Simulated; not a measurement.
# A breaking trace: 1-atom Au bridge, between Au (111) faces with pyramids, part 3 of 7

When does the contact break, and what does it conduct before?

The experiment to be reproduced. Chains of single gold atoms pulled in an STM with a force sensor at low temperature conduct close to 1 G0 and break at 1.5 ± 0.3 nN (Rubio-Bollinger et al., Phys. Rev. Lett. (2001), arXiv:cond-mat/0105277).

DFT PBE, plane waves, PAW; relaxation of a junction, electrodes held but for their tips (the session's first sound run).

So far, conductance of the junction (G₀): step 3 (transmission, displacement 0 Å) 0.936.

### Step 5. Transmission, displacement 0.3 Å

This step: DFT PBE, plane waves, PAW; transmission of a junction between electrodes.

The transmission is computed for this geometry in the same way.

Input file input.yaml:

```yaml
crystal:
  lattice:
    - [8.8246926292, 0.0, 0.0]
    - [4.4123463146, 7.6424079975, 0.0]
    - [0.0, 0.0, 26.8745608592]
  atoms:
    - { symbol: Au, position: [0.722222222, 0.722222222, 0.0] }
    - { symbol: Au, position: [0.722222222, 0.055555556, 0.0] }
    - { symbol: Au, position: [0.722222222, 0.388888889, 0.0] }
    - { symbol: Au, position: [0.055555556, 0.722222222, 0.0] }
    - { symbol: Au, position: [0.055555556, 0.055555556, 0.0] }
    - { symbol: Au, position: [0.055555556, 0.388888889, 0.0] }
    - { symbol: Au, position: [0.388888889, 0.722222222, 0.0] }
    - { symbol: Au, position: [0.388888889, 0.055555556, 0.0] }
    - { symbol: Au, position: [0.388888889, 0.388888889, 0.0] }
    - { symbol: Au, position: [0.833333334, 0.833333333, 0.089369911] }
    - { symbol: Au, position: [0.833333333, 0.166666667, 0.089369911] }
    - { symbol: Au, position: [0.833333333, 0.5, 0.089369911] }
    - { symbol: Au, position: [0.166666667, 0.833333333, 0.089369911] }
    - { symbol: Au, position: [0.166666667, 0.166666667, 0.089369911] }
    - { symbol: Au, position: [0.166666667, 0.5, 0.089369911] }
    - { symbol: Au, position: [0.5, 0.833333333, 0.089369911] }
    - { symbol: Au, position: [0.5, 0.166666667, 0.089369911] }
    - { symbol: Au, position: [0.5, 0.5, 0.089369911] }
    - { symbol: Au, position: [0.944444444, 0.944444444, 0.178739822] }
    - { symbol: Au, position: [0.944444444, 0.277777778, 0.178739822] }
    - { symbol: Au, position: [0.944444444, 0.611111111, 0.178739822] }
    - { symbol: Au, position: [0.277777778, 0.944444444, 0.178739822] }
    - { symbol: Au, position: [0.277777778, 0.277777778, 0.178739822] }
    - { symbol: Au, position: [0.277777778, 0.611111111, 0.178739822] }
    - { symbol: Au, position: [0.611111112, 0.944444444, 0.178739822] }
    - { symbol: Au, position: [0.611111111, 0.277777778, 0.178739822] }
    - { symbol: Au, position: [0.611111111, 0.611111111, 0.178739822] }
    - { symbol: Au, position: [0.3918277742, 0.3917993783, 0.2637258285] }
    - { symbol: Au, position: [0.7164621943, 0.3917833106, 0.2637260308] }
    - { symbol: Au, position: [0.3918196809, 0.7164178573, 0.2637259718] }
    - { symbol: Au, position: [0.5000829999, 0.4999999106, 0.3502048015] }
    - { symbol: Au, position: [0.5001890085, 0.4999996827, 0.4552606169] }
    - { symbol: Au, position: [0.5000701008, 0.4999997838, 0.5603937948] }
    - { symbol: Au, position: [0.6082341423, 0.6082088515, 0.6468950502] }
    - { symbol: Au, position: [0.2836326886, 0.6081957768, 0.64689541] }
    - { symbol: Au, position: [0.6082277527, 0.2835940263, 0.6468951689] }
    - { symbol: Au, position: [0.388888889, 0.388888889, 0.731890266] }
    - { symbol: Au, position: [0.388888889, 0.722222222, 0.731890266] }
    - { symbol: Au, position: [0.388888889, 0.055555556, 0.731890266] }
    - { symbol: Au, position: [0.722222222, 0.388888889, 0.731890266] }
    - { symbol: Au, position: [0.722222222, 0.722222222, 0.731890266] }
    - { symbol: Au, position: [0.722222222, 0.055555556, 0.731890266] }
    - { symbol: Au, position: [0.055555556, 0.388888889, 0.731890266] }
    - { symbol: Au, position: [0.055555556, 0.722222222, 0.731890266] }
    - { symbol: Au, position: [0.055555556, 0.055555556, 0.731890266] }
    - { symbol: Au, position: [0.5, 0.5, 0.821260178] }
    - { symbol: Au, position: [0.5, 0.833333333, 0.821260178] }
    - { symbol: Au, position: [0.5, 0.166666667, 0.821260178] }
    - { symbol: Au, position: [0.833333333, 0.5, 0.821260178] }
    - { symbol: Au, position: [0.833333334, 0.833333333, 0.821260178] }
    - { symbol: Au, position: [0.833333333, 0.166666667, 0.821260178] }
    - { symbol: Au, position: [0.166666667, 0.5, 0.821260178] }
    - { symbol: Au, position: [0.166666667, 0.833333333, 0.821260178] }
    - { symbol: Au, position: [0.166666667, 0.166666667, 0.821260178] }
    - { symbol: Au, position: [0.611111111, 0.611111111, 0.910630089] }
    - { symbol: Au, position: [0.611111112, 0.944444444, 0.910630089] }
    - { symbol: Au, position: [0.611111111, 0.277777778, 0.910630089] }
    - { symbol: Au, position: [0.944444444, 0.611111111, 0.910630089] }
    - { symbol: Au, position: [0.944444444, 0.944444444, 0.910630089] }
    - { symbol: Au, position: [0.944444444, 0.277777778, 0.910630089] }
    - { symbol: Au, position: [0.277777778, 0.611111111, 0.910630089] }
    - { symbol: Au, position: [0.277777778, 0.944444444, 0.910630089] }
    - { symbol: Au, position: [0.277777778, 0.277777778, 0.910630089] }
kpoints:
  mp_grid: { grid: [4, 4, 1] }
scf:
  occupations: { method: fermi_dirac, width: 0.1 }
hamiltonian:
  xc: pbe
output:
  transmission:
    leads: [[54, 0]]
    e_range: [-0.42, 0.42]
    de: 0.035
    kmesh: [4, 4]
  write_potential: true
  write_density: true
  volumetric_format: npy
```

Launch:

```console
$ dft run input.yaml --threads 16 --pin off --max-ram 61440MiB --backend cuda --events-out ev --progress --plain --runs-dir out --max-vram 78GiB
```

Numbers of over 12 decimals in the logs are rounded to 6 here.

What it wrote:

```text
[...]
Crystal: 63 atoms, lattice volume = 1812.471 Å³
Basis set: ecut = 420 eV, 35483 PW (Γ)
Bands: 719, of which v1, the nominal top of the filled ones, is band 599 counted from 1 (598 counted from 0)
Symmetry: 1 space group operations
[...]
k-points: 10 of 16 (time reversal used)
[...]
SCF iter   1: F=—  HF=-828397.239607 eV  |F-HF|=—  |Δ(HF+E_count)|=         —  Δρ=4.18e-3  dr2=1.28e1  ethr=1.77e-3  ⟨swp⟩=6.0  Hψ=27123  notcnv=0  defer=655
[...]
SCF iter   9: F=-828396.823036 eV  HF=-828396.823036 eV  |F-HF|=5.46e-8  |Δ(HF+E_count)|=   7.57e-9  Δρ=1.46e-6  dr2=9.05e-8  ethr=8.35e-12  ⟨swp⟩=16.2  Hψ=34096  notcnv=0
SCF 1 converged in 9 iterations: F = -828396.823036 eV  dr2 = 9.05e-8
[...]
transmission: 38 of 380 steps passed
transmission: 89 of 380 steps passed
[...]
transmission: 380 of 380 steps passed
[...]
SCF converged after 9 iterations
[...]
--- Transmission ---
  basis      : 595 plane waves across, 38 finite elements along
  points     : 10, standing for a mesh of 4 x 4
  on the GPU : 10 of these points
[...]
filled         : 1.5 meV over the level at which it is neutral
    channels       : 7.687500e0 a spin
[...]
junction   : crystal 0 to crystal 0, -0.50 to 23.97 Å
    transmission   : 9.335425e-1 a spin
[...]
resistance     : 8.1996e-3 Ω µm² beyond half of each lead's own
```

Elapsed: 2.2 min, on 1 × NVIDIA GB200 with 16 threads of Arm Neoverse V2, shared host; peak memory 9 GiB; 15 min of CPU time.

This step gave:

| Item | Value |
| --- | --- |
| energy at zero smearing | -828396.4410 eV |
| transmission at the energy nearest the Fermi level, one spin | 0.9335 |
| step of the lead's Hamiltonian | 40.5 meV |
| conductance of the junction | 0.9326 G₀ |
| conductance of the bulk lead, a 3×3 cell, mean over the mesh | 7.673 G₀ |

Transmission, one spin against energy, zero at the Fermi level:

| energy (eV) | transmission, one spin |
| --- | --- |
| -0.420 | 0.929 |
| -0.385 | 0.922 |
| -0.350 | 0.916 |
| -0.315 | 0.911 |
| -0.245 | 0.906 |
| -0.210 | 0.909 |
| -0.175 | 0.909 |
| -0.140 | 0.913 |
| -0.105 | 0.916 |
| -0.070 | 0.922 |
| -0.035 | 0.929 |
| 0.000 | 0.933 |
| 0.035 | 0.938 |
| 0.070 | 0.937 |
| 0.105 | 0.928 |
| 0.140 | 0.907 |
| 0.175 | 0.862 |
| 0.210 | 0.695 |
| 0.245 | 0.721 |
| 0.315 | 0.838 |
| 0.350 | 0.914 |
| 0.385 | 0.961 |
| 0.420 | 0.971 |

The conductance is 0.933 G₀. The conductance is 1.00 times that of the last run that gave one. The lead's Hamiltonian steps by 40.5 meV, which the program calls too much for a lead. The largest term of the program's error estimate is over 1000 %, from the steps of its leads' Hamiltonians or their offsets.

### Step 6. Relaxation of the scattering region, displacement 0.6 Å

This step: DFT PBE, plane waves, PAW; relaxation of a junction, electrodes held but for their tips.

The electrodes are moved to a displacement of 0.6 Å, starting from the last relaxed geometry, with the added length put in thirds behind each tip atom and into one gap between the tips; the free atoms then relax.

The cell differs from the one that the last finished run ended in (c 26.875 → 27.175 Å).

Input file input.yaml:

```yaml
crystal:
  lattice:
    - [8.8246926292, 0.0, 0.0]
    - [4.4123463146, 7.6424079975, 0.0]
    - [0.0, 0.0, 27.1745608592]
  atoms:
    - { symbol: Au, position: [0.722222222, 0.722222222, 0.0] }
    - { symbol: Au, position: [0.722222222, 0.055555556, 0.0] }
    - { symbol: Au, position: [0.722222222, 0.388888889, 0.0] }
    - { symbol: Au, position: [0.055555556, 0.722222222, 0.0] }
    - { symbol: Au, position: [0.055555556, 0.055555556, 0.0] }
    - { symbol: Au, position: [0.055555556, 0.388888889, 0.0] }
    - { symbol: Au, position: [0.388888889, 0.722222222, 0.0] }
    - { symbol: Au, position: [0.388888889, 0.055555556, 0.0] }
    - { symbol: Au, position: [0.388888889, 0.388888889, 0.0] }
    - { symbol: Au, position: [0.833333334, 0.833333333, 0.088383291] }
    - { symbol: Au, position: [0.833333333, 0.166666667, 0.088383291] }
    - { symbol: Au, position: [0.833333333, 0.5, 0.088383291] }
    - { symbol: Au, position: [0.166666667, 0.833333333, 0.088383291] }
    - { symbol: Au, position: [0.166666667, 0.166666667, 0.088383291] }
    - { symbol: Au, position: [0.166666667, 0.5, 0.088383291] }
    - { symbol: Au, position: [0.5, 0.833333333, 0.088383291] }
    - { symbol: Au, position: [0.5, 0.166666667, 0.088383291] }
    - { symbol: Au, position: [0.5, 0.5, 0.088383291] }
    - { symbol: Au, position: [0.944444444, 0.944444444, 0.176766581] }
    - { symbol: Au, position: [0.944444444, 0.277777778, 0.176766581] }
    - { symbol: Au, position: [0.944444444, 0.611111111, 0.176766581] }
    - { symbol: Au, position: [0.277777778, 0.944444444, 0.176766581] }
    - { symbol: Au, position: [0.277777778, 0.277777778, 0.176766581] }
    - { symbol: Au, position: [0.277777778, 0.611111111, 0.176766581] }
    - { symbol: Au, position: [0.611111112, 0.944444444, 0.176766581] }
    - { symbol: Au, position: [0.611111111, 0.277777778, 0.176766581] }
    - { symbol: Au, position: [0.611111111, 0.611111111, 0.176766581] }
    - { symbol: Au, position: [0.391827774, 0.391799378, 0.260814365] }
    - { symbol: Au, position: [0.716462194, 0.391783311, 0.260814565] }
    - { symbol: Au, position: [0.391819681, 0.716417857, 0.260814507] }
    - { symbol: Au, position: [0.500083, 0.499999911, 0.350018545] }
    - { symbol: Au, position: [0.500189009, 0.499999683, 0.453914572] }
    - { symbol: Au, position: [0.500070101, 0.499999784, 0.561567019] }
    - { symbol: Au, position: [0.608234142, 0.608208851, 0.650793236] }
    - { symbol: Au, position: [0.283632689, 0.608195777, 0.650793592] }
    - { symbol: Au, position: [0.608227753, 0.283594026, 0.650793353] }
    - { symbol: Au, position: [0.388888889, 0.388888889, 0.734850127] }
    - { symbol: Au, position: [0.388888889, 0.722222222, 0.734850127] }
    - { symbol: Au, position: [0.388888889, 0.055555556, 0.734850127] }
    - { symbol: Au, position: [0.722222222, 0.388888889, 0.734850127] }
    - { symbol: Au, position: [0.722222222, 0.722222222, 0.734850127] }
    - { symbol: Au, position: [0.722222222, 0.055555556, 0.734850127] }
    - { symbol: Au, position: [0.055555556, 0.388888889, 0.734850127] }
    - { symbol: Au, position: [0.055555556, 0.722222222, 0.734850127] }
    - { symbol: Au, position: [0.055555556, 0.055555556, 0.734850127] }
    - { symbol: Au, position: [0.5, 0.5, 0.823233419] }
    - { symbol: Au, position: [0.5, 0.833333333, 0.823233419] }
    - { symbol: Au, position: [0.5, 0.166666667, 0.823233419] }
    - { symbol: Au, position: [0.833333333, 0.5, 0.823233419] }
    - { symbol: Au, position: [0.833333334, 0.833333333, 0.823233419] }
    - { symbol: Au, position: [0.833333333, 0.166666667, 0.823233419] }
    - { symbol: Au, position: [0.166666667, 0.5, 0.823233419] }
    - { symbol: Au, position: [0.166666667, 0.833333333, 0.823233419] }
    - { symbol: Au, position: [0.166666667, 0.166666667, 0.823233419] }
    - { symbol: Au, position: [0.611111111, 0.611111111, 0.911616709] }
    - { symbol: Au, position: [0.611111112, 0.944444444, 0.911616709] }
    - { symbol: Au, position: [0.611111111, 0.277777778, 0.911616709] }
    - { symbol: Au, position: [0.944444444, 0.611111111, 0.911616709] }
    - { symbol: Au, position: [0.944444444, 0.944444444, 0.911616709] }
    - { symbol: Au, position: [0.944444444, 0.277777778, 0.911616709] }
    - { symbol: Au, position: [0.277777778, 0.611111111, 0.911616709] }
    - { symbol: Au, position: [0.277777778, 0.944444444, 0.911616709] }
    - { symbol: Au, position: [0.277777778, 0.277777778, 0.911616709] }
kpoints:
  mp_grid: { grid: [2, 2, 1] }
scf:
  occupations: { method: fermi_dirac, width: 0.1 }
hamiltonian:
  xc: pbe
relax:
  constraints:
    - { sites: [0, 1, 2, 3, 4, 5, 6, 7, 8, 9, 10, 11, 12, 13, 14, 15, 16, 17, 18, 19, 20, 21, 22, 23, 24, 25, 26, 36, 37, 38, 39, 40, 41, 42, 43, 44, 45, 46, 47, 48, 49, 50, 51, 52, 53, 54, 55, 56, 57, 58, 59, 60, 61, 62] }
  f_tol: 0.05
  max_steps: 45
```

What it wrote:

```text
[...]
Crystal: 63 atoms, lattice volume = 1832.704 Å³
Basis set: ecut = 420 eV, 35797 PW (Γ), exchange–correlation on 120×120×384 points (8 copies of the dense FFT grid, shifted against one another)
Bands: 719, of which v1, the nominal top of the filled ones, is band 599 counted from 1 (598 counted from 0)
Symmetry: 1 space group operations
[...]
k-points: 4
[...]
- { symbol: Au, position: [0.055556, 0.722222, 0.0] }
    - { symbol: Au, position: [0.055556, 0.055555556, 0.0] }
    - { symbol: Au, position: [0.055556, 0.388889, 0.0] }
    - { symbol: Au, position: [0.388889, 0.722222, 0.0] }
    - { symbol: Au, position: [0.388889, 0.055555556, 0.0] }
    - { symbol: Au, position: [0.388888889, 0.388889, 0.0] }
[...]
- { symbol: Au, position: [0.944444, 0.277778, 0.911617] }
    - { symbol: Au, position: [0.277777778, 0.611111, 0.911617] }
    - { symbol: Au, position: [0.277778, 0.944444, 0.911617] }
    - { symbol: Au, position: [0.277778, 0.277778, 0.911617] }
[key lines of the parts left out:]
SCF converged after 6 iterations
```

It took 6 s on 1 × NVIDIA GB200 with 16 threads; peak memory 1.6 GiB; 15 s of CPU time.

Relaxation path:

| step | energy less that of the first step (eV) | largest force component (eV/Å) |
| --- | --- | --- |
| 1 | 0.0000 | 0.3014 |
| 2 | -0.0188 | 0.0962 |
| 3 | -0.0222 | 0.0368 |

The atoms that moved most (Å):

| atom | dx | dy | dz | length |
| --- | --- | --- | --- | --- |
| Au33 | 0.000 | 0.000 | 0.045 | 0.045 |
| Au31 | -0.001 | 0.000 | -0.045 | 0.045 |
| Au29 | -0.008 | 0.005 | 0.015 | 0.018 |
| Au30 | 0.000 | -0.009 | 0.015 | 0.018 |
| Au34 | -0.008 | -0.005 | -0.015 | 0.018 |
| Au28 | 0.007 | 0.004 | 0.015 | 0.018 |
| Au36 | 0.000 | 0.009 | -0.015 | 0.018 |
| Au35 | 0.008 | -0.005 | -0.015 | 0.017 |

The largest force component on a free atom ends at 0.037 eV/Å, under the limit of 0.05. The apex atoms end 5.84 Å apart, and their nearest bridge atoms lie at 2.87 Å (Au–Au) and 2.96 Å (Au–Au).

### Step 7. Transmission, displacement 0.6 Å

This step: DFT PBE, plane waves, PAW; transmission of a junction between electrodes.

The transmission is computed for this geometry in the same way.

input.yaml, as its differences from that of step 6:

```diff
@@ -33,11 +33,11 @@
     - { symbol: Au, position: [0.611111111, 0.611111111, 0.176766581] }
-    - { symbol: Au, position: [0.391827774, 0.391799378, 0.260814365] }
-    - { symbol: Au, position: [0.716462194, 0.391783311, 0.260814565] }
-    - { symbol: Au, position: [0.391819681, 0.716417857, 0.260814507] }
-    - { symbol: Au, position: [0.500083, 0.499999911, 0.350018545] }
-    - { symbol: Au, position: [0.500189009, 0.499999683, 0.453914572] }
-    - { symbol: Au, position: [0.500070101, 0.499999784, 0.561567019] }
-    - { symbol: Au, position: [0.608234142, 0.608208851, 0.650793236] }
-    - { symbol: Au, position: [0.283632689, 0.608195777, 0.650793592] }
-    - { symbol: Au, position: [0.608227753, 0.283594026, 0.650793353] }
+    - { symbol: Au, position: [0.392384664, 0.3923832424, 0.2613751101] }
+    - { symbol: Au, position: [0.715235235, 0.3923831414, 0.2613757718] }
+    - { symbol: Au, position: [0.3923846437, 0.715233755, 0.2613754316] }
+    - { symbol: Au, position: [0.5000146931, 0.5000000393, 0.3483766016] }
+    - { symbol: Au, position: [0.5000138124, 0.4999999668, 0.4541153474] }
+    - { symbol: Au, position: [0.5000179729, 0.4999999296, 0.5632134652] }
+    - { symbol: Au, position: [0.6076027596, 0.6076012827, 0.6502430711] }
+    - { symbol: Au, position: [0.2848006182, 0.6076004853, 0.6502438827] }
+    - { symbol: Au, position: [0.6076024176, 0.2847982647, 0.650243491] }
     - { symbol: Au, position: [0.388888889, 0.388888889, 0.734850127] }
@@ -70,3 +70,3 @@
 kpoints:
-  mp_grid: { grid: [2, 2, 1] }
+  mp_grid: { grid: [4, 4, 1] }
 scf:
@@ -75,6 +75,10 @@
   xc: pbe
-relax:
-  constraints:
-    - { sites: [0, 1, 2, 3, 4, 5, 6, 7, 8, 9, 10, 11, 12, 13, 14, 15, 16, 17, 18, 19, 20, 21, 22, 23, 24, 25, 26, 36, 37, 38, 39, 40, 41, 42, 43, 44, 45, 46, 47, 48, 49, 50, 51, 52, 53, 54, 55, 56, 57, 58, 59, 60, 61, 62] }
-  f_tol: 0.05
-  max_steps: 45
+output:
+  transmission:
+    leads: [[54, 0]]
+    e_range: [-0.42, 0.42]
+    de: 0.035
+    kmesh: [4, 4]
+  write_potential: true
+  write_density: true
+  volumetric_format: npy
```

What it wrote:

```text
Warning: the atoms were moved onto the symmetric positions of the space group found under crystal.symmetry.tolerance 1.0e-5 (fractional; no operation is sought that the atoms, as they stand in a round, miss by more than twice it, and no atom is moved by as much as it), and the run uses the moved positions. Before a round's move an operation carried an atom to 1.49e-4 Å from where it should land, the largest such dist [...]
[...]
SCF converged after 10 iterations
[...]
--- Transmission ---
  basis      : 595 plane waves across, 42 finite elements along
  points     : 7, standing for a mesh of 4 x 4
  on the GPU : 7 of these points
[...]
filled         : 2.0 meV over the level at which it is neutral
    channels       : 7.687500e0 a spin
[...]
junction   : crystal 0 to crystal 0, -0.50 to 24.27 Å
    transmission   : 9.262563e-1 a spin
[...]
resistance     : 8.2816e-3 Ω µm² beyond half of each lead's own
```

Wall time 85 s (1 × NVIDIA GB200 with 16 threads); peak memory 7.9 GiB; 13 min of CPU time.

The conductance is 0.924 G₀. The conductance is 0.99 times that of the last run that gave one. The lead's Hamiltonian steps by 40.1 meV, which the program calls too much for a lead. The largest term of the program's error estimate is 13 %, from the k-mesh.

[end of part 3 of 7]

[Logs are printed without paths, hosts, clocks, repeated set-up lines and the standing remarks that a program may print on its own settings, such as how far it seeks lower states.]

[Hosts, paths, dates, database ids (printed as entryN), source tags and the programs' standing remarks are cut or masked in the printed files.]
